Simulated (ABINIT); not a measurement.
## Quasiparticle gap of SrGaSiH (P3m1) in ABINIT

Aim: the G0W0 gap of SrGaSiH (P3m1) on LDA, step by step.

Method: LDA and many-body steps on it, plane waves, in ABINIT 10.8.3.

**1. Starting point**

The structure is trigonal, space group P3m1 (No. 156). Conventional cell: a = 4.188 Å, b = 4.188 Å, c = 5.003 Å, α = 90.00°, β = 90.00°, γ = 120.00°. Sr has 3 H at 2.47 Å and 3 Si at 3.28 Å and 3 Ga at 3.31 Å nearest. Nearest to Ga lie 1 H at 1.77 Å and 3 Si at 2.47 Å. Nearest to Si lie 3 Ga at 2.47 Å and 3 Sr at 3.28 Å and 3 H at 3.33 Å. H has 1 Ga at 1.77 Å and 3 Sr at 2.47 Å nearest. Farther neighbours are not listed.

The cell and positions come from the Crystallography Open Database and are kept as given unless a step says otherwise.

**2. Ground state**

This step: ABINIT 10.8.3; DFT, LDA, plane waves, norm-conserving pseudopotentials.

The ground-state density comes first.

Input file run.abi:

```
acell 3*1.0 Angstrom
rprim 
  4.188100000006 -0.000000000001 0.000000000000
  -2.094050000002 3.627000993595 0.000000000000
  0.000000000000 0.000000000000 5.002500000000
ntypat 4
znucl 38 31 14 1
natom 4
typat 1 2 3 4
xred 
  0.000000000000 0.000000000000 0.000000000000
  0.666666666667 0.333333333333 0.549400000000
  0.333333333333 0.666666666667 0.444400000000
  0.666666666667 0.333333333333 0.903100000000
pp_dirpath "pseudos"
pseudos "Sr.upf, Ga.upf, Si.upf, H.upf"
ecut 45
ngkpt 6 6 4
nshiftk 1
shiftk 0 0 0
kptopt 1
chksymbreak 0
nband 24
occopt 1
tolvrs 1e-10
nstep 60
prtwf 0
optforces 0
optstress 0
indata_prefix "in"
outdata_prefix "out"
tmpdata_prefix "tmp"
```

On the command line:

```console
> OMP_NUM_THREADS=1 mpirun -n 8 abinit run.abi > log
```

Numbers of over 12 decimals in the logs are rounded to 6 here.

The log of the run:

```text
.Version 10.8.3 of ABINIT. v10.8.2 released Aug 2026.

 Symmetries : space group P3 m 1 (#156); Bravais hP (primitive hexag.)
================================================================================
 Values of the parameters that define the memory need of the present run
     intxc =       0    ionmov =       0      iscf =       7    lmnmax =       6
     lnmax =       6     mgfft =      60  mpssoang =       3    mqgrid =    3001
     natom =       4  nloc_mem =       1    nspden =       1   nspinor =       1
    nsppol =       1      nsym =       6    n1xccc =    2501    ntypat =       4
    occopt =       1   xclevel =       1
-    mband =          24        mffmem =           1         mkmem =           3
       mpw =        7431          nfft =      138240          nkpt =          24
================================================================================
  Rough estimation (10% accuracy) of disk space for files :
================================================================================

--------------------------------------------------------------------------------
------------- Echo of variables that govern the present computation ------------
--------------------------------------------------------------------------------
 -outvars: echo values of preprocessed input variables --------
            acell      1.8897261259E+00  1.8897261259E+00  1.8897261259E+00 Bohr

      chksymbreak           0
             ecut      4.50000000E+01 Hartree
-          fftalg         312

              ixc       -1012
              kpt      0.00000000E+00  0.00000000E+00  0.00000000E+00
                       1.66666667E-01  0.00000000E+00  0.00000000E+00
                       3.33333333E-01  0.00000000E+00  0.00000000E+00
                       5.00000000E-01  0.00000000E+00  0.00000000E+00
                       1.66666667E-01  1.66666667E-01  0.00000000E+00
                       3.33333333E-01  1.66666667E-01  0.00000000E+00
                       3.33333333E-01  3.33333333E-01  0.00000000E+00
                       0.00000000E+00  0.00000000E+00  2.50000000E-01
                       1.66666667E-01  0.00000000E+00  2.50000000E-01
   [... 13 further rows ...]
                       3.33333333E-01  1.66666667E-01  5.00000000E-01
                       3.33333333E-01  3.33333333E-01  5.00000000E-01
         kptrlatt        6    0    0      0    6    0      0    0    4
          kptrlen      3.78134198E+01
P           mkmem           3
            natom           4
            nband          24
            ngfft          48      48      60
             nkpt          24
            nstep          60
             nsym           6
           ntypat           4
              occ      2.000000  2.000000  2.000000  2.000000  2.000000  2.000000
                       2.000000  2.000000  2.000000  2.000000  2.000000  2.000000
                       2.000000  2.000000  2.000000  2.000000  2.000000  2.000000
                       0.000000  0.000000  0.000000  0.000000  0.000000  0.000000
        optforces           0
        optstress           0
            prtwf           0
            rprim      4.1881000000E+00 -1.0000000000E-12  0.0000000000E+00
[...]
spgroup         156

           tolvrs      1.00000000E-10

             xred      0.0000000000E+00  0.0000000000E+00  0.0000000000E+00
[...]
znucl       38.00000   31.00000   14.00000    1.00000

================================================================================

 chkinp: Checking input parameters for consistency.

================================================================================
== DATASET  1 ==================================================================
-   mpi_nproc: 8, omp_nthreads: 1 (-1 if OMP is not activated)

--- !DatasetInfo
iteration_state: {dtset: 1, }
dimensions: {natom: 4, nkpt: 24, mband: 24, nsppol: 1, nspinor: 1, nspden: 1, mpw: 7431, }
cutoff_energies: {ecut:  45.0, pawecutdg:  -1.0, }
electrons: {nelect:   3.60000000E+01, charge:   0.00000000E+00, occopt:   1.00000000E+00, tsmear:   1.00000000E-02, }

 Real(R)+Recip(G) space primitive vectors, cartesian coordinates (Bohr,Bohr^-1):
 R(1)=  7.9143620  0.0000000  0.0000000  G(1)=  0.1263526  0.0729497  0.0000000
 R(2)= -3.9571810  6.8540385  0.0000000  G(2)=  0.0000000  0.1458994  0.0000000
 R(3)=  0.0000000  0.0000000  9.4533549  G(3)=  0.0000000  0.0000000  0.1057826
 Unit cell volume ucvol=  5.1280047E+02 bohr^3
 Angles (23,13,12)=  9.00000000E+01  9.00000000E+01  1.20000000E+02 degrees

 getcut: wavevector=  0.0000  0.0000  0.0000  ngfft=  48  48  60
         ecut(hartree)=     45.000   => boxcut(ratio)=   2.00842

--- Pseudopotential description ------------------------------------------------
- Sr Generated using ONCVPSP code by D. R. Hamann
- 38.00000  10.00000  180309                  znucl, zion, pspdat
12 -1012 2 -1 1812                            pspcod,pspxc,lmax,lloc,mmax
     nproj     2     2     2
  pspatm : epsatm=   12.22067766
         --- l  ekb(1:nproj) -->
[...]
pspatm: atomic psp has been read  and splines computed

- Ga Generated using ONCVPSP code by D. R. Hamann
- 31.00000  21.00000  180309                  znucl, zion, pspdat
12 -1012 2 -1 1858                            pspcod,pspxc,lmax,lloc,mmax
     nproj     2     2     2
  pspatm : epsatm=   21.89818218
         --- l  ekb(1:nproj) -->
[...]
pspatm: atomic psp has been read  and splines computed

- Si Generated using ONCVPSP code by D. R. Hamann
- 14.00000   4.00000  180309                  znucl, zion, pspdat
12 -1012 2 -1 1510                            pspcod,pspxc,lmax,lloc,mmax
     nproj     2     2     2
  pspatm : epsatm=    6.67003958
         --- l  ekb(1:nproj) -->
[...]
pspatm: atomic psp has been read  and splines computed

- H Generated using ONCVPSP code by D. R. Hamann
-  1.00000   1.00000  180309                  znucl, zion, pspdat
12 -1012 1 -1 1180                            pspcod,pspxc,lmax,lloc,mmax
     nproj     2     1     0
  pspatm : epsatm=    0.35439867
         --- l  ekb(1:nproj) -->
[...]
1   -0.275071
 pspatm: atomic psp has been read  and splines computed

   1.48115873E+03                                ecore*ucvol(ha*bohr**3)
--------------------------------------------------------------------------------

_setup2: Arith. and geom. avg. npw (full set) are    7396.674    7396.663

================================================================================

--- !BeginCycle
iteration_state: {dtset: 1, }
solver: {iscf: 7, nstep: 60, nline: 4, wfoptalg: 0, }
tolerances: {tolvrs: 1.00E-10, }

     iter   Etot(hartree)      deltaE(h)  residm     vres2
 ETOT  1  -282.50214930719    -2.825E+02 4.888E-01 9.816E+03
 ETOT  2  -284.54099499367    -2.039E+00 9.558E-02 1.807E+04
 ETOT  3  -286.74321554593    -2.202E+00 3.342E-02 2.973E+03
 ETOT  4  -286.96010366446    -2.169E-01 2.523E-02 1.294E+03
 ETOT  5  -287.08912233814    -1.290E-01 1.905E-02 2.399E+02
 ETOT  6  -287.10712725322    -1.800E-02 8.849E-03 7.918E+01
 ETOT  7  -287.11626428118    -9.137E-03 2.244E-03 3.485E-01
 ETOT  8  -287.11618258447     8.170E-05 1.373E-03 9.953E-01
 ETOT  9  -287.11633094902    -1.484E-04 4.974E-04 9.901E-03
 ETOT 10  -287.11633224396    -1.295E-06 2.869E-04 4.131E-06
 ETOT 11  -287.11633224601    -2.047E-09 2.336E-04 1.442E-06
 ETOT 12  -287.11633224655    -5.379E-10 2.038E-04 7.242E-09
 ETOT 13  -287.11633224654     3.240E-12 1.964E-04 2.425E-10
 ETOT 14  -287.11633224655    -1.143E-11 1.261E-04 2.447E-11

 At SCF step   14       vres2   =  2.45E-11 < tolvrs=  1.00E-10 =>converged.

--- !ResultsGS
iteration_state: {dtset: 1, }
comment   : Summary of ground state results
lattice_vectors:
- [  7.9143620,  -0.0000000,   0.0000000, ]
- [ -3.9571810,   6.8540385,   0.0000000, ]
- [  0.0000000,   0.0000000,   9.4533549, ]
lattice_lengths: [   7.91436,    7.91436,    9.45335, ]
lattice_angles: [ 90.000,  90.000, 120.000, ] # degrees, (23, 13, 12)
lattice_volume:   5.1280047E+02
convergence: {deltae: -1.143E-11, res2:  2.447E-11, residm:  1.261E-04, diffor:  0.000E+00, }
etotal    :  -2.87116332E+02
entropy   :   0.00000000E+00
fermie    :   2.26148966E-01
cartesian_stress_tensor: null
pressure_GPa: null
xred      :
- [  0.0000E+00,   0.0000E+00,   0.0000E+00, Sr]
- [  6.6667E-01,   3.3333E-01,   5.4940E-01, Ga]
- [  3.3333E-01,   6.6667E-01,   4.4440E-01, Si]
- [  6.6667E-01,   3.3333E-01,   9.0310E-01,  H]
cartesian_forces: null
force_length_stats: {min: null, max: null, mean: null, }

 Integrated electronic density in atomic spheres:
 ------------------------------------------------
 Atom  Sphere_radius  Integrated_density
[...]
4        2.00000          1.40760423
================================================================================

 ----iterations are completed or convergence reached----

 Mean square residual over all n,k,spin=   50.672E-08; max=  12.610E-05
 reduced coordinates (array xred) for    4 atoms
       0.000000000000      0.000000000000      0.000000000000
       0.666666666667      0.333333333333      0.549400000000
       0.333333333333      0.666666666667      0.444400000000
       0.666666666667      0.333333333333      0.903100000000
 rms dE/dt=  0.0000E+00; max dE/dt=  0.0000E+00; dE/dt below (all hartree)
    1       0.000000000000      0.000000000000      0.000000000000
    2       0.000000000000      0.000000000000      0.000000000000
    3       0.000000000000      0.000000000000      0.000000000000
    4       0.000000000000      0.000000000000      0.000000000000

 cartesian coordinates (angstrom) at end:
    1      0.000000     0.000000     0.000000
    2      2.094050     1.209000     2.748374
    3      6.7e-13     2.418001     2.223111
    4      2.094050     1.209000     4.517758
 length scales=  1.889726125908  1.889726125908  1.889726125908 bohr
              =  1.000000000000  1.000000000000  1.000000000000 angstroms
 prteigrs : about to open file out_EIG
 Fermi (or HOMO) energy (hartree) =   0.22615   Average Vxc (hartree)=  -0.36649
 Eigenvalues (hartree) for nkpt=  24  k points:
 kpt#   1, nband= 24, wtk=  0.00694, kpt=  0.0000  0.0000  0.0000 (reduced coord)
  -5.03316   -3.23857   -3.23743   -3.23743   -1.06904   -0.41299   -0.40598   -0.40598
  -0.32651   -0.32425   -0.32425   -0.32290   -0.32290   -0.14720    0.05946    0.15852
   0.20001    0.20001    0.25374    0.33972    0.33972    0.37802    0.37804    0.37869
 prteigrs : prtvol=0 or 1, do not print more k-points.

--- !EnergyTerms
iteration_state     : {dtset: 1, }
comment             : Components of total free energy in Hartree
kinetic             :  1.31187814092335E+02
hartree             :  1.29422761954081E+02
xc                  : -3.54717808228822E+01
Ewald energy        : -1.25351146994968E+02
psp_core            :  2.88837239833858E+00
local_psp           : -3.36316800983156E+02
non_local_psp       : -5.34755518903017E+01
total_energy        : -2.87116332246554E+02
total_energy_eV     : -7.81283341429038E+03
band_energy         : -3.66371955896741E+01

== END DATASET(S) ==============================================================
================================================================================

 -outvars: echo values of variables after computation  --------
           etotal     -2.8711633225E+02
            nband          24
             nkpt          24
          spgroup         156
 [... the other variables as echoed above ...]

 Calculation completed.
```

The job ended after 24 s (8 MPI ranks of Arm Neoverse V2, shared host; peak memory 0.78 GiB).

Numbers from this step:

```yaml
total_energy: -7812.8334 eV
gap: 0.3241 eV
k_of_the_valence_top: 0, 0, 0.5
k_of_the_conduction_bottom: 0.5, 0, 0
least_direct_gap: 0.8800 eV
```

The gap is indirect, with the least direct gap 0.56 eV higher.

[end of part 1 of 3]

[Paths, hosts, dates, memory and timing lines, banners, echoed tables and standing remarks are left out of the program output.]

[Logs are printed without paths, hosts, clocks, repeated set-up lines and the standing remarks that a program may print on its own settings, such as how far it seeks lower states.]

[Runs of the session that timed out or met a known fault of the program may be left out.]

[Hosts, paths, dates, database ids (printed as entryN), source tags and the programs' standing remarks are cut or masked in the printed files.]

[G0W0 gaps are taken among the corrected bands and points alone; a level outside them can change the order at an edge.]

[Where the unnamed code stands beside ABINIT at settings called matched, ABINIT's density can come from a denser mesh and the files from another edition; pairs whose starting gaps differed by over 0.03 eV were left out, so agreement reads better than it is.]
